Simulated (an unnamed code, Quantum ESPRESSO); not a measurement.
**LiCl (Fm-3m): what a setting does to the phonons**

Wanted: convergence of the phonon frequencies of LiCl (Fm-3m).

Main program and level: Quantum ESPRESSO 7.5; DFT LDA, scalar-relativistic, plane waves, GBRV ultrasoft pseudopotentials.

Report form: the programs' logs are mostly left out.

The database entry behind the starting cell differs from later determinations by our own check (0.1 to 0.3 % short, probably kX units), so it need not match the best structure at ambient conditions.

## 1. The starting structure

The structure is cubic, space group Fm-3m (No. 225). The conventional cell has a = 5.130 Å, b = 5.130 Å, c = 5.130 Å, α = 90.00°, β = 90.00°, γ = 90.00°. Nearest to Li lie 6 Cl at 2.56 Å. Cl has 6 Li at 2.56 Å nearest. Farther neighbours and most contacts between anions are not listed.

As a file:

```cif
data_structure
_symmetry_space_group_name_H-M 'Fm-3m'
_symmetry_Int_Tables_number 225
_cell_length_a 5.1295
_cell_length_b 5.1295
_cell_length_c 5.1295
_cell_angle_alpha 90.000
_cell_angle_beta 90.000
_cell_angle_gamma 90.000
_cell_volume 134.97
loop_
_atom_site_label
_atom_site_type_symbol
_atom_site_symmetry_multiplicity
_atom_site_Wyckoff_symbol
_atom_site_fract_x
_atom_site_fract_y
_atom_site_fract_z
_atom_site_occupancy
Li1 Li 4 a 0.00000 0.00000 0.00000 1
Cl1 Cl 4 b 0.00000 0.50000 0.00000 1
```

## 2. A first look

Before anything dear is run, a loose run with smearing shows whether this is a metal and how far the cell is from rest.

probe.in

```
 &control
    calculation='scf',
    prefix='x',
    outdir='./tmp',
    pseudo_dir='./pseudo',
    tprnfor=.true.,
    tstress=.true.,
    verbosity='high',
 /
 &system
    ibrav=2,
    celldm(1)=9.69342575,
    nat=2,
    ntyp=2,
    ecutwfc=45.0,
    ecutrho=270.0,
    occupations='smearing',
    smearing='gaussian',
    degauss=0.01,
 /
 &electrons
    conv_thr=1.0d-07,
    mixing_beta=0.7,
    electron_maxstep=100,
 /
ATOMIC_SPECIES
 Li      6.9400  Li.upf
 Cl     35.4500  Cl.upf
ATOMIC_POSITIONS crystal
 Li     0.000000000   0.000000000   0.000000000
 Cl     0.500000000   0.500000000   0.500000000
K_POINTS automatic
 6 6 6 0 0 0
```

Started as:

```
OMP_NUM_THREADS=1 mpirun -n 2 pw.x -nk 2 -in probe.in > probe.out
```

Run time: 2.2 s. Hardware: 2 MPI ranks of Intel Xeon 6975P-C (Granite Rapids), shared host; 4 s of CPU time.

Read from the output:

* volume per atom: 16.87 Å³
* pressure: -3.264 GPa
* gap on the k-mesh: 5.985 eV

A gap of 6.0 eV opens on this mesh, so the crystal is taken as an insulator; the start stands at -3.3 GPa.

## 3. Relaxation

The relaxation runs at a cutoff a fifth above that of the response, since stress converges more slowly with the basis than frequencies do. Forces and stress are brought to rest with tight thresholds.

relax.in

```
 &control
    calculation='vc-relax',
    prefix='x',
    outdir='./tmp',
    pseudo_dir='./pseudo',
    tprnfor=.true.,
    tstress=.true.,
    forc_conv_thr=2.0d-05,
    etot_conv_thr=1.0d-07,
    nstep=40,
 /
 &system
    ibrav=2,
    celldm(1)=9.69342575,
    nat=2,
    ntyp=2,
    ecutwfc=54,
    ecutrho=324.0,
    occupations='fixed',
    nbnd=7,
 /
 &electrons
    conv_thr=1.0d-11,
    mixing_beta=0.7,
    electron_maxstep=100,
 /
 &ions
 /
 &cell
    press_conv_thr=0.2,
 /
ATOMIC_SPECIES
 Li      6.9400  Li.upf
 Cl     35.4500  Cl.upf
ATOMIC_POSITIONS crystal
 Li     0.000000000   0.000000000   0.000000000
 Cl     0.500000000   0.500000000   0.500000000
K_POINTS automatic
 6 6 6 0 0 0
```

Started as:

```
OMP_NUM_THREADS=1 mpirun -n 2 pw.x -nk 2 -in relax.in > relax.out
```

The job ended after 13 s (2 MPI ranks).

Relaxation path:

```csv
step,energy less that of the first step (eV),largest force (eV/Å),pressure (GPa),volume (Å³)
1,0.0000,0.0000,-3.25,33.74
2,-0.0105,0.0000,-2.80,33.19
3,-0.0230,0.0000,-2.05,32.36
4,-0.0335,0.0000,-0.72,31.15
5,-0.0347,0.0000,0.08,30.53
6,-0.0348,0.0000,0.00,30.59
7,-0.0348,0.0000,0.00,30.59
8,-0.0345,0.0000,-0.01,30.59
```

```csv
"conventional cell, symmetrised",before,after,change
a (Å),5.130,4.965,-3.2 %
b (Å),5.130,4.965,-3.2 %
c (Å),5.130,4.965,-3.2 %
volume (Å³/atom),16.87,15.29,-9.3 %
```

Final coordinates:

```xyz
2
Lattice="-2.4823 0.0000 2.4823 0.0000 2.4823 2.4823 -2.4823 2.4823 0.0000" Properties=species:S:1:pos:R:3 pbc="T T T"
Li    0.0000    0.0000    0.0000
Cl   -2.4823    2.4823    2.4823
```

The last row of the table of steps is pw.x's closing run on a basis chosen anew for the final cell, so its energy can jump.

Numbers from this step:

```yaml
volume_per_atom: 15.29 Å³
pressure: -0.008 GPa
gap_on_the_k_mesh: 6.487 eV
```

The volume changes by -9.3 % from the cell with which this run began.

## 4. Self-consistent run for the response

The response is built on this ground state, so it is converged far tighter than an energy would need. With a gap, occupations are fixed, which also allows the response to an electric field.

scf.in

```
 &control
    calculation='scf',
    prefix='x',
    outdir='./tmp',
    pseudo_dir='./pseudo',
    tprnfor=.true.,
    tstress=.true.,
 /
 &system
    ibrav=2,
    celldm(1)=9.38154827,
    nat=2,
    ntyp=2,
    ecutwfc=45.0,
    ecutrho=270.0,
    occupations='fixed',
    nbnd=7,
 /
 &electrons
    conv_thr=1.0d-12,
    mixing_beta=0.7,
    electron_maxstep=100,
 /
ATOMIC_SPECIES
 Li      6.9400  Li.upf
 Cl     35.4500  Cl.upf
ATOMIC_POSITIONS crystal
 Li     0.000000000   0.000000000   0.000000000
 Cl     0.500000000   0.500000000   0.500000000
K_POINTS automatic
 8 8 8 0 0 0
```

Started as:

```
OMP_NUM_THREADS=1 mpirun -n 2 pw.x -nk 2 -in scf.in > scf.out
```

Run time: 3 s. Hardware: 2 MPI ranks.

Numbers from this step:

- pressure: -0.015 GPa
- gap on the k-mesh: 6.488 eV

The cell stands at -0.015 GPa, close enough for phonons.

## 5. Zone-centre response

At q = 0 one unit cell holds all displacements; symmetry groups them into irreducible representations that are solved one by one. The response to a field gives ε∞ and the Born charges, which polar modes need.

ph.in

```
phonons
 &inputph
    prefix='x',
    outdir='./tmp',
    fildyn='g.dyn',
    tr2_ph=1.0d-18,
    epsil=.true.,
 /
0.000000000000 0.000000000000 0.000000000000
```

Started as:

```
OMP_NUM_THREADS=1 mpirun -n 2 ph.x -nk 2 -in ph.in > ph.out
```

The job ended after 25 s (2 MPI ranks).

Read from the output:

| Property | Result |
| --- | --- |
| miss of the charge sum rule | 0.006890 e |
| largest acoustic frequency at the zone centre before the sum rule | -8.48 cm⁻¹ |
| highest optical zone-centre mode (no LO-TO term) | 229.2 cm⁻¹ |
| lowest optical zone-centre mode | 229.2 cm⁻¹ |
| mean high-frequency dielectric constant | 3.190 |
| largest Born charge in size (third of the trace) | 1.167 e |

Born charge (rows field, columns displacement), before the sum rule (e), principal values of the symmetric part by kind of site:

```csv
atom,atoms with these values,low,middle,high,mean
Li1,1,1.16,1.16,1.16,1.16
Cl2,1,-1.17,-1.17,-1.17,-1.17
```

In full for Cl2:

```
-1.17  0.00  0.00
 0.00 -1.17  0.00
 0.00  0.00 -1.17
```

High-frequency dielectric tensor:

```
3.19 0.00 0.00
0.00 3.19 0.00
0.00 0.00 3.19
```

The acoustic modes at Γ come out as far as 8.5 cm⁻¹ from zero, where they should vanish, a small numerical error; the Born charges miss their sum rule by 0.0069 e, which is good.

## 6. Modes with the sum rule

A rigid shift of the crystal must cost nothing, but grids and finite bases break this; the acoustic sum rule is imposed before the matrix is diagonalised again. With Born charges the intensities follow, and the static dielectric tensor.

dynmat.in

```
 &input
    fildyn='g.dyn',
    asr='simple',
    fileig='dynmat.eig',
    lperm=.true.,
 /
```

Started as:

```
dynmat.x -in dynmat.in > dynmat.out
```

Wall time 0.58 s (1 thread).

Numbers from this step:

| Item | Value |
| --- | --- |
| highest optical zone-centre mode (no LO-TO term) | 229.5 cm⁻¹ |
| lowest optical zone-centre mode | 229.5 cm⁻¹ |
| mean static dielectric constant | 10.31 |

Unit eigenvectors of the mass-weighted matrix after the sum rule; no LO-TO term. The modes at Γ (shares of kinetic energy by element, %):

```csv
mode,frequency (cm⁻¹),symmetry,Li %,Cl %
1,0.0,acoustic,16,84
2,0.0,acoustic,16,84
3,0.0,acoustic,16,84
4,229.5,T1u,84,16
5,229.5,T1u,84,16
6,229.5,T1u,84,16
```

Displacements in mode 4 (229.5 cm⁻¹), the largest set to 1:
```
Li1  0.00  0.00  1.00
Cl2  0.00  0.00 -0.20
```

Degenerate modes summed, no LO-TO term. Infrared lines, with heights relative to the strongest:

```csv
position (cm⁻¹),lines merged,label,"IR intensity, relative"
229,3,T1u,100
```

Static dielectric tensor (ions relaxed, fixed cell):

```
10.31  0.00  0.00
 0.00 10.31  0.00
 0.00  0.00 10.31
```

The rule also moves an optical mode by 0.3 cm⁻¹.

## 7. Modes along a direction of q (1 0 0)

A longitudinal polar mode sets up a macroscopic field that stiffens it; the term hangs on the direction from which q goes to zero.

dynmat.in

```
 &input
    fildyn='g.dyn',
    asr='simple',
    fileig='dynmat.eig',
    q(1)=1.0,
    q(2)=0.0,
    q(3)=0.0,
 /
```

Started as:

```
dynmat.x -in dynmat.in > dynmat.out
```

Wall time 0.58 s (1 thread).

Numbers from this step:

```
highest mode moved by the LO-TO term : 412.6 cm⁻¹
```

Zone-centre frequencies as printed; negative means imaginary. Modes:

```csv
mode,frequency (cm⁻¹)
1,0
2,0
3,0
4,229.5
5,229.5
6,412.6
```

The field moves one mode, from 230 to 413 cm⁻¹; the others stay.

## 8. Ground state, cutoff 16 Ry

Energy, stress and frequencies converge at unlike rates, so the cutoff is scanned on the frequencies themselves.

Changes to scf.in since step 4:

```diff
@@ -13,4 +13,4 @@
     ntyp=2,
-    ecutwfc=45.0,
-    ecutrho=270.0,
+    ecutwfc=16.0,
+    ecutrho=96.0,
     occupations='fixed',
```

Started as:

```
OMP_NUM_THREADS=1 mpirun -n 2 pw.x -nk 2 -in scf.in > scf.out
```

It took 1.6 s on 2 MPI ranks; 2.8 s of CPU time.

## 9. Linear response at Γ, cutoff 16 Ry

It starts from a fresh copy of the ground state of step 8.

Changes to ph.in since step 5:

```diff
@@ -4,3 +4,3 @@
     outdir='./tmp',
-    fildyn='g.dyn',
+    fildyn='s.dyn',
     tr2_ph=1.0d-18,
```

Started as:

```
OMP_NUM_THREADS=1 mpirun -n 2 ph.x -nk 2 -in ph.in > ph.out
```

The job ended after 6.5 s (2 MPI ranks).

## 10. Self-consistent run for the response, cutoff 22 Ry

Changes to scf.in since step 8:

```diff
@@ -13,4 +13,4 @@
     ntyp=2,
-    ecutwfc=16.0,
-    ecutrho=96.0,
+    ecutwfc=22.0,
+    ecutrho=132.0,
     occupations='fixed',
```

Started as:

```
OMP_NUM_THREADS=1 mpirun -n 2 pw.x -nk 2 -in scf.in > scf.out
```

It took 1.7 s on 2 MPI ranks.

## 11. Linear response at Γ, cutoff 22 Ry

It starts from a fresh copy of the ground state of step 10.

ph.in is that of step 9.

Started as:

```
OMP_NUM_THREADS=1 mpirun -n 2 ph.x -nk 2 -in ph.in > ph.out
```

Wall time 7 s (2 MPI ranks); 14 s of CPU time.

## 12. Ground state, cutoff 29 Ry

Changes to scf.in since step 10:

```diff
@@ -13,4 +13,4 @@
     ntyp=2,
-    ecutwfc=22.0,
-    ecutrho=132.0,
+    ecutwfc=29.0,
+    ecutrho=174.0,
     occupations='fixed',
```

Started as:

```
OMP_NUM_THREADS=1 mpirun -n 2 pw.x -nk 2 -in scf.in > scf.out
```

Run time: 2.1 s. Hardware: 2 MPI ranks.

## 13. Zone-centre response, cutoff 29 Ry

It starts from a fresh copy of the ground state of step 12.

ph.in is that of step 11.

Started as:

```
OMP_NUM_THREADS=1 mpirun -n 2 ph.x -nk 2 -in ph.in > ph.out
```

The job ended after 13 s (2 MPI ranks).

## 14. Self-consistent run for the response, cutoff 36 Ry

Changes to scf.in since step 12:

```diff
@@ -13,4 +13,4 @@
     ntyp=2,
-    ecutwfc=29.0,
-    ecutrho=174.0,
+    ecutwfc=36.0,
+    ecutrho=216.0,
     occupations='fixed',
```

Started as:

```
OMP_NUM_THREADS=1 mpirun -n 2 pw.x -nk 2 -in scf.in > scf.out
```

Elapsed: 2.1 s, on 2 MPI ranks.

## 15. Zone-centre response, cutoff 36 Ry

It starts from a fresh copy of the ground state of step 14.

ph.in is that of step 13.

Started as:

```
OMP_NUM_THREADS=1 mpirun -n 2 ph.x -nk 2 -in ph.in > ph.out
```

Wall time 16 s (2 MPI ranks); 31 s of CPU time.

The highest optical mode without the LO-TO term lies at 227.3 cm⁻¹, -1.7 from the run before.

## 16. Zone-centre response, cutoff 45 Ry

It starts from a fresh copy of the ground state of step 4.

ph.in is that of step 15.

It took 25 s on 2 MPI ranks.

The highest optical mode without the LO-TO term lies at 229.2 cm⁻¹, +1.9 from the run before.

## 17. Self-consistent run for the response, cutoff 56 Ry

Changes to scf.in since step 14:

```diff
@@ -13,4 +13,4 @@
     ntyp=2,
-    ecutwfc=36.0,
-    ecutrho=216.0,
+    ecutwfc=56.0,
+    ecutrho=336.0,
     occupations='fixed',
```

Started as:

```
OMP_NUM_THREADS=1 mpirun -n 2 pw.x -nk 2 -in scf.in > scf.out
```

Elapsed: 3.9 s, on 2 MPI ranks.

## 18. Zone-centre response, cutoff 56 Ry

It starts from a fresh copy of the ground state of step 17.

ph.in is that of step 16.

Started as:

```
OMP_NUM_THREADS=1 mpirun -n 2 ph.x -nk 2 -in ph.in > ph.out
```

Elapsed: 33 s, on 2 MPI ranks.

The highest optical mode without the LO-TO term lies at 228.3 cm⁻¹, -0.8 from the run before.

## 19. The series together: ecutwfc

No sum rule. Series, by row:

```csv
ecutwfc (Ry),mode 1 (cm⁻¹),mode 2 (cm⁻¹),mode 3 (cm⁻¹),mode 4 (cm⁻¹),mode 5 (cm⁻¹),mode 6 (cm⁻¹),mean ε∞,pressure (GPa),CPU time (s)
16,-14.11,-14.11,-14.11,216.2,216.2,216.2,3.138,-54.4,15.5
22,-2.56,-2.56,-2.56,230.3,230.3,230.3,3.175,-10.67,16.5
29,-5.44,-5.44,-5.44,229,229,229,3.188,-1.25,30.4
36,-15.4,-15.4,-15.4,227.3,227.3,227.3,3.19,-0.06,35
45,-8.48,-8.48,-8.48,229.2,229.2,229.2,3.19,-0.01,55.4
56,-11.6,-11.6,-11.6,228.3,228.3,228.3,3.19,-0.01,73.1
```

Shifts of the modes along the series. Table of frequency less that of the tightest run, optical mode 1 by ecutwfc:

```csv
ecutwfc (Ry),"frequency less that of the tightest run, optical mode 1 (cm⁻¹)"
16.0,-12.2
22.0,1.99
29.0,0.66
36.0,-1.05
45.0,0.83
56.0,0
```

The optical modes lie up to 12.2 cm⁻¹ from the reference run of the series, and 0.83 cm⁻¹ in the run next to it. These are the frequencies of ph.x before the sum rule.

## 20. Self-consistent run for the response, k mesh 2×2×2

Changes to scf.in since step 17:

```diff
@@ -13,4 +13,4 @@
     ntyp=2,
-    ecutwfc=56.0,
-    ecutrho=336.0,
+    ecutwfc=45.0,
+    ecutrho=270.0,
     occupations='fixed',
@@ -30,2 +30,2 @@
 K_POINTS automatic
- 8 8 8 0 0 0
+ 2 2 2 0 0 0
```

Started as:

```
OMP_NUM_THREADS=1 mpirun -n 2 pw.x -nk 2 -in scf.in > scf.out
```

Run time: 2 s. Hardware: 2 MPI ranks.

## 21. Zone-centre response, k mesh 2×2×2

The response is a sum over the zone, so the k mesh is scanned at a fixed cell.

It starts from a fresh copy of the ground state of step 20.

ph.in is that of step 18.

Started as:

```
OMP_NUM_THREADS=1 mpirun -n 2 ph.x -nk 2 -in ph.in > ph.out
```

Run time: 8.7 s. Hardware: 2 MPI ranks.

## 22. Self-consistent run for the response, k mesh 3×3×3

Changes to scf.in since step 20:

```diff
@@ -30,2 +30,2 @@
 K_POINTS automatic
- 2 2 2 0 0 0
+ 3 3 3 0 0 0
```

Started as:

```
OMP_NUM_THREADS=1 mpirun -n 2 pw.x -nk 2 -in scf.in > scf.out
```

The job ended after 1.9 s (2 MPI ranks).

## 23. Linear response at Γ, k mesh 3×3×3

It starts from a fresh copy of the ground state of step 22.

ph.in is that of step 21.

Started as:

```
OMP_NUM_THREADS=1 mpirun -n 2 ph.x -nk 2 -in ph.in > ph.out
```

It took 8.8 s on 2 MPI ranks; 17 s of CPU time.

## 24. Self-consistent run for the response, k mesh 4×4×4

Changes to scf.in since step 22:

```diff
@@ -30,2 +30,2 @@
 K_POINTS automatic
- 3 3 3 0 0 0
+ 4 4 4 0 0 0
```

Started as:

```
OMP_NUM_THREADS=1 mpirun -n 2 pw.x -nk 2 -in scf.in > scf.out
```

Run time: 2.1 s. Hardware: 2 MPI ranks.

## 25. Linear response at Γ, k mesh 4×4×4

It starts from a fresh copy of the ground state of step 24.

ph.in is that of step 23.

Started as:

```
OMP_NUM_THREADS=1 mpirun -n 2 ph.x -nk 2 -in ph.in > ph.out
```

Wall time 11 s (2 MPI ranks).

## 26. Ground state, k mesh 6×6×6

Changes to scf.in since step 24:

```diff
@@ -30,2 +30,2 @@
 K_POINTS automatic
- 4 4 4 0 0 0
+ 6 6 6 0 0 0
```

Started as:

```
OMP_NUM_THREADS=1 mpirun -n 2 pw.x -nk 2 -in scf.in > scf.out
```

Run time: 2.4 s. Hardware: 2 MPI ranks; 4.5 s of CPU time.

## 27. Linear response at Γ, k mesh 6×6×6

It starts from a fresh copy of the ground state of step 26.

ph.in is that of step 25.

Started as:

```
OMP_NUM_THREADS=1 mpirun -n 2 ph.x -nk 2 -in ph.in > ph.out
```

Wall time 16 s (2 MPI ranks).

## 28. Linear response at Γ, k mesh 8×8×8

It starts from a fresh copy of the ground state of step 4.

ph.in is that of step 27.

Wall time 27 s (2 MPI ranks).

The highest optical mode without the LO-TO term lies at 229.2 cm⁻¹, +0.1 from the run before.

(Continued in part 2 of 2.)

[Host names and launcher messages were left out of these logs when they were recorded.]

[Logs are printed without paths, hosts, clocks, repeated set-up lines and the standing remarks that a program may print on its own settings, such as how far it seeks lower states.]

[Hosts, paths, dates, database ids (printed as entryN), source tags and the programs' standing remarks are cut or masked in the printed files.]
